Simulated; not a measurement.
# Cs_B (+1) in a 54-atom cell of BP (F-43m), part 2 of 2

One charge state (+1) of a substitutional impurity in BP (F-43m), run in a cell of 54 host atoms with 1 B taken out and 1 Cs put in.

Plane-wave PAW DFT, r2SCAN; relaxation and single points of a defect supercell at fixed charge in a uniform background.

So far: Starting point; Relaxation, r2SCAN.

**3. Single point**

Level of this step: plane-wave PAW DFT, r2SCAN; single point of a charged defect supercell on the structure relaxed with r2SCAN; PAW set soft_1.

This run also reports how far each state near the gap is spread, and the spin density at the nuclei.

File qp1_M1.point/input.yaml:

```yaml
crystal:
  checkpoint: "../qp1_M1.relax.run"
  host: checkpoint
total_charge: 1
basis:
  ecutwfc: 500
  xc_grid: 2
hamiltonian:
  xc: r2scan
  pseudopotentials: { kind: paw, paw: { folder: soft_1 } }
kpoints:
  mp_grid: { grid: [2, 2, 2], shift: [0.5, 0.5, 0.5] }
magnetization:
  spin_polarized: true
  initial_magnetization: 1
  spin_locking: { lock_magnetization: hard }
scf:
  occupations: { method: fixed }
  max_iter: 80
output:
  forces: true
  eigenvalues: true
  charged_corrections:
    epsilon: 9.31
    static_epsilon: 9.42
    defect_position: [0.666667, 0.333333, 0.666667]
  eigenstates: { localisation: true }
  populations: true
  efg: {}
checkpoint:
  read: "../qp1_M1.relax.run"
  write: "../qp1_M1.point.run"
  compress: false
  write_wavefunctions: false
  write_every: 100000
```

The run is started by

```
$ dft run input.yaml --threads 4 --pin off --max-ram 7536MiB --backend cpu --events-out ev --progress --plain --runs-dir out
```

Numbers of over 12 decimals in the logs are rounded to 6 here.

Log:

```text
[...]
crystal.checkpoint: the structure is that of <dir>, a `relax` run, at its step 10: its result, under r2scan at a charge of 1 e; 54 atoms read, 0 with a starting moment; crystal.structure_sha256 for this input is
Cs: output.efg is read without spin–orbit coupling, which moves field gradients at and beside such atoms by some per cent and up to a factor of two; PAW files take it under magnetization.noncollinear and magnetization.spin_orbit
[...]
Crystal: 54 atoms, lattice volume = 630.129 Å³
Basis set: ecut = 500 eV, 16049 PW (Γ), exchange–correlation on 144×144×144 points (8 copies of the dense FFT grid, shifted against one another)
Bands: 165, of which v1, the nominal top of the filled ones, is band 111 counted from 1 (110 counted from 0)
Symmetry: 1 space group operations
[...]
k-points: 4 of 8 (time reversal used)
[...]
Stability of the state it starts from, as read at its close in the collinear treatment: not read, because the mixer in use, unlike msr1, does not test its closes by its own steps (another_mixer); its run was given moments
Starting moments: Σ|m| = 1 μB on 54 of 54 sites; this step starts from the density that it was given
[...]
SCF iter   1: F=—  HF=-30278.562938 eV  |F-HF|=—  |Δ(HF+E_count)|=         —  Δρ=4.21e-7 (↑4.13e-7 ↓4.21e-7)  dr2=3.08e-9  dr2_τ=2.10e-11  dr2_m=2.17e-11  M=1.000 μB ∫|m|=2.192 μB  β_m=1.20  ethr=4.41e-12  ⟨swp⟩=3.5  Hψ=3112  notcnv=0
[...]
SCF iter   2: F=-30278.562938 eV  HF=-30278.562938 eV  |F-HF|=1.02e-9  |Δ(HF+E_count)|=  9.31e-10  Δρ=3.17e-7 (↑3.14e-7 ↓3.17e-7)  dr2=1.78e-9  dr2_τ=1.18e-11  dr2_m=2.00e-12  M=1.000 μB ∫|m|=2.192 μB  ethr=1.40e-12  ⟨swp⟩=2.0  Hψ=2231  notcnv=0
SCF 1 converged in 2 iterations: F = -30278.562938 eV  dr2 = 1.78e-9
[...]
this state was not tested for a lower state beside it, because the mixer in use, unlike msr1, does not test its closes by its own steps (another_mixer; see scf.mixing.algorithm and scf.lower_state_search)
SCF converged after 2 iterations
Magnetization: 1.0000 μB (111.0000 up, 110.0000 down)
Absolute magnetization: 2.1979 μB (∫|ρ↑−ρ↓|, with the PAW one-centre terms)
[...]
Per-site moments (μB) at R_I (Å): [(0.00107895, 0.807414), (0.013480, 0.804263), (0.000572242, 0.807083), [... 51 left out ...]
Free energy (F): -30278.562938 eV
[...]
Internal energy: -30278.562938 eV  (E = F + TS)
E sigma→0 (E₀):  -30278.562938 eV
Fermi energy:    10.437538 (↑ 10.437538, ↓ 10.103430) eV
[...]
--- Forces (eV/Å), atoms counted from 1 ---
  atom   1  B      0.00007483     0.00041447    -0.00005708
  atom   2  P     -0.00004329    -0.00004851     0.00011664
  [... 2 atoms left out ...]
  atom   5  B      0.00167834    -0.00105449    -0.00241192
  [... 3 atoms left out ...]
  atom   9  B      0.00088443     0.00041722    -0.00010645
  [... 1 atom left out ...]
  atom  11  B     -0.00173112     0.00056216     0.00042385
  [... 10 atoms left out ...]
  atom  22  P     -0.00754283    -0.00374144    -0.00717482
  [... 1 atom left out ...]
  atom  24  P     -0.00350380    -0.00233111     0.00462960
  [... 3 atoms left out ...]
  atom  28  P     -0.00143960     0.00443522    -0.00173475
  [... 8 atoms left out ...]
  atom  37  B     -0.00031267    -0.00028900     0.00100811
  [... 2 atoms left out ...]
  atom  40  P      0.00455927    -0.00278269    -0.00464854
  [... 6 atoms left out ...]
  atom  47  Cs     0.00080626    -0.00126649     0.00479877
  [... 5 atoms left out ...]
  atom  53  B     -0.00086906    -0.00060765    -0.00084643
  [... 1 atom left out ...]
  max |Σ_I F_I| component: 5.34e-4 eV/Å
--- PAW observables at the nuclei: V_zz in 10²¹ V/m², potentials from the cell's mean, atoms counted from 1 ---
  [... 8 lines on atoms farther from the defect left out ...]
  atom   5  B  V_zz =    +0.247015   η = 0.3487   by run symmetry: allowed
            electrostatic potential = -326.685070 V   contact ρ = 485.186107 e/Å³   contact ρ_s (e/Å³): all electrons +0.186244, valence +0.197668
  [... 6 lines on atoms farther from the defect left out ...]
  atom   9  B  V_zz =    +0.246747   η = 0.3333   by run symmetry: allowed
[...]
atom  11  B  V_zz =    +0.258850   η = 0.2152   by run symmetry: allowed
[...]
atom  22  P  V_zz =    +2.968305   η = 0.0036   by run symmetry: allowed
[...]
atom  24  P  V_zz =    -0.448077   η = 0.6182   by run symmetry: allowed
[...]
atom  28  P  V_zz =    -0.426462   η = 0.6516   by run symmetry: allowed
[...]
atom  37  B  V_zz =    +0.247080   η = 0.3429   by run symmetry: allowed
[...]
atom  40  P  V_zz =    -0.441628   η = 0.6250   by run symmetry: allowed
[...]
atom  47  Cs V_zz =    +2.592522   η = 0.0023   by run symmetry: allowed
[...]
atom  53  B  V_zz =    +0.258161   η = 0.2047   by run symmetry: allowed
[...]
--- Charged-cell corrections in eV (Makov–Payne, q = +1.000 e, ε = 9.310 of the electrons, 9.420 with the ions) ---
[...]
E_corr1          = +0.260537  (monopole, q²α_M/2εL)
  F Makov-Payne    = n/a  (the rows are of the electrons' constant alone; dft place-levels tells what screens the charge)
[...]
--- Band table (eV; the first three rows and the last of 8) ---
[...]
[... further k-points left out ...]
--- Löwdin populations: 54 sites ---
  site symbol       q [e]    m [muB]
     0      B      3.6337     0.0027
     1      P      4.2261    -0.0065
  [... 2 atoms left out ...]
     4      B      3.6752     0.0575
  [... 3 atoms left out ...]
     8      B      3.6752     0.0577
  [... 1 atom left out ...]
    10      B      3.6677    -0.0355
  [... 10 atoms left out ...]
    21      P      4.4378    -0.3594
  [... 1 atom left out ...]
    23      P      4.4986     0.2831
  [... 3 atoms left out ...]
    27      P      4.4987     0.2848
  [... 8 atoms left out ...]
    36      B      3.6752     0.0577
  [... 2 atoms left out ...]
    39      P      4.4985     0.2833
  [... 6 atoms left out ...]
    46     Cs      7.9139     0.0238
  [... 5 atoms left out ...]
    52      B      3.6679    -0.0352
  [... 1 atom left out ...]
  spilling = 0.009936 (of n_electrons = 221.000000)
```

Wall time 49 s (4 threads of Arm Neoverse V2, shared host); peak memory 3 GiB.

From eigenstates.tsv, first k-point; energies on the run's zero. The participation number counts the atoms that a state is spread over, of 54; bands count from 0.

```tsv
spin	band	energy (eV)	occupation	participation	largest share on	share
down	104	8.549	1.00	44.7	B53	0.04
down	105	8.550	1.00	44.6	B43	0.04
down	106	9.029	1.00	15.4	P24	0.12
down	107	9.137	1.00	47.2	P28	0.04
down	108	9.139	1.00	47.2	P48	0.03
down	109	9.819	1.00	16.6	P22	0.19
down	110	10.453	0.00	21.2	P24	0.13
down	111	10.454	0.00	21.2	P28	0.15
down	112	11.593	0.00	49.6	P24	0.03
down	113	11.593	0.00	49.6	P40	0.03
down	114	11.721	0.00	49.1	P22	0.04
up	105	8.511	1.00	44.8	B43	0.03
up	106	8.707	1.00	21.1	P24	0.11
up	107	9.068	1.00	45.2	P28	0.05
up	108	9.070	1.00	45.2	P24	0.04
up	109	10.010	1.00	23.1	P28	0.12
up	110	10.010	1.00	23.1	P40	0.14
up	111	10.279	0.00	10.1	P22	0.28
up	112	11.570	0.00	49.8	P24	0.03
up	113	11.570	0.00	49.8	P40	0.03
up	114	11.729	0.00	49.6	P22	0.04
up	115	11.933	0.00	45.1	P42	0.03
```

Valence electrons by atom (Löwdin), nearest atoms first, with the excess over far atoms of the same element, which can also hold differences between inequivalent host sites (the log counts sites from 0):

```tsv
atom	distance from the centre (Å)	electrons	excess
Cs47	0.03	7.914	-
P22	2.66	4.438	0.182
P28	2.71	4.499	0.243
P40	2.71	4.499	0.243
P24	2.71	4.499	0.243
B5	3.24	3.675	0.044
B37	3.24	3.675	0.044
B53	3.24	3.668	0.037
```

The largest moments in the atoms' spheres: P22 -0.11, P28 0.09, P40 0.09, P24 0.09, B25 0.03, B9 0.03 μB.

Contact couplings A = (2/3) μ0 ge μB gN μN ρs / (2S h), for each element's most abundant magnetic isotope:

```tsv
atom	isotope	distance from the centre (Å)	contact spin density (e/Å³)	A (MHz)
P22	31P	2.66	-1.49	-398.9
P24	31P	2.71	1.32	354.7
P40	31P	2.71	1.32	354.3
P28	31P	2.71	1.32	354.1
P16	31P	4.94	0.270	72.3
P32	31P	4.94	0.269	72.2
P2	31P	4.94	0.267	71.7
B37	11B	3.24	0.187	39.7
B25	11B	3.24	0.186	39.6
B5	11B	3.24	0.186	39.6
```

From the caveats of place-levels on the r2SCAN run of this state at a 2×2×2 shifted mesh, each cut to its opening words:

- charge +1 (1 μB): how wide its charge is, is not read beside other atoms or cores, and a band state would take no correction
- charge +1 (1 μB): its alignment with the host at atomic sites is doubtful: the mean over the far sites moves by -0.1335 eV from their farther parts to their nearer, more than [...]
- charge +1 (1 μB): filled levels lie above empty ones at the fixed electron count
- charge +1 (1 μB): flagged: stability check not made

**4. Outcome**

| Quantity | Value |
| --- | --- |
| charge | +1 |
| total moment | 1.00 μB, locked in the input |
| energy gained in the first finished relaxation of this state as set up | 21.93 eV, from the randomly displaced start |
| largest displacement from the ideal sites | 0.75 Å |
| neighbours of Cs47 | P 2.69, P 2.70, P 2.70, P 2.70, B 3.22, B 3.22, B 3.22, B 3.24, B 3.24, B 3.24, B 3.24, B 3.24, B 3.24, B 3.27 Å |
| correction by place-levels, image charge and alignment (r2SCAN) | 0.67 eV |
| move of Cs47 off its site | 0.03 Å |
| states at the filling edge | highest filled above lowest empty |

What this shows: At charge +1 the cell relaxes by 21.93 eV from its start (a figure that depends in part on that start) in its first finished relaxation; after the last one (r2SCAN) atoms stand up to 0.75 Å from the ideal sites. place-levels (r2SCAN) holds charge +1 at 1 μB (lowest) and 3 μB (0.16 eV over the lowest), and puts (+1/0) at 0.56 eV above the valence top, with a gap of 1.41 eV. The energy fell by 21.933 eV from the randomly displaced start; against the sites as typed, P24 ends farthest off, by 0.75 Å, once the mean shift is taken out. Under r2SCAN at a 2×2×2 shifted mesh, the highest filled level lies above the lowest empty one, over k-points or spin channels, which fixed occupations don't describe. What this leaves open: r2SCAN makes the gap too small and tends to spread out bound carriers; spin–orbit coupling, which can matter with heavy atoms, is left out.

[Logs are printed without paths, hosts, clocks, repeated set-up lines and the standing remarks that a program may print on its own settings, such as how far it seeks lower states.]

[Hosts, paths, dates, database ids (printed as entryN), source tags and the programs' standing remarks are cut or masked in the printed files.]

[A defect's name tells the site on which it was built; relaxed atoms can leave that site.]

[For some hosts the program warned that the k-mesh of the response run may be too coarse for force constants and the static dielectric constant; such warnings are not shown here.]
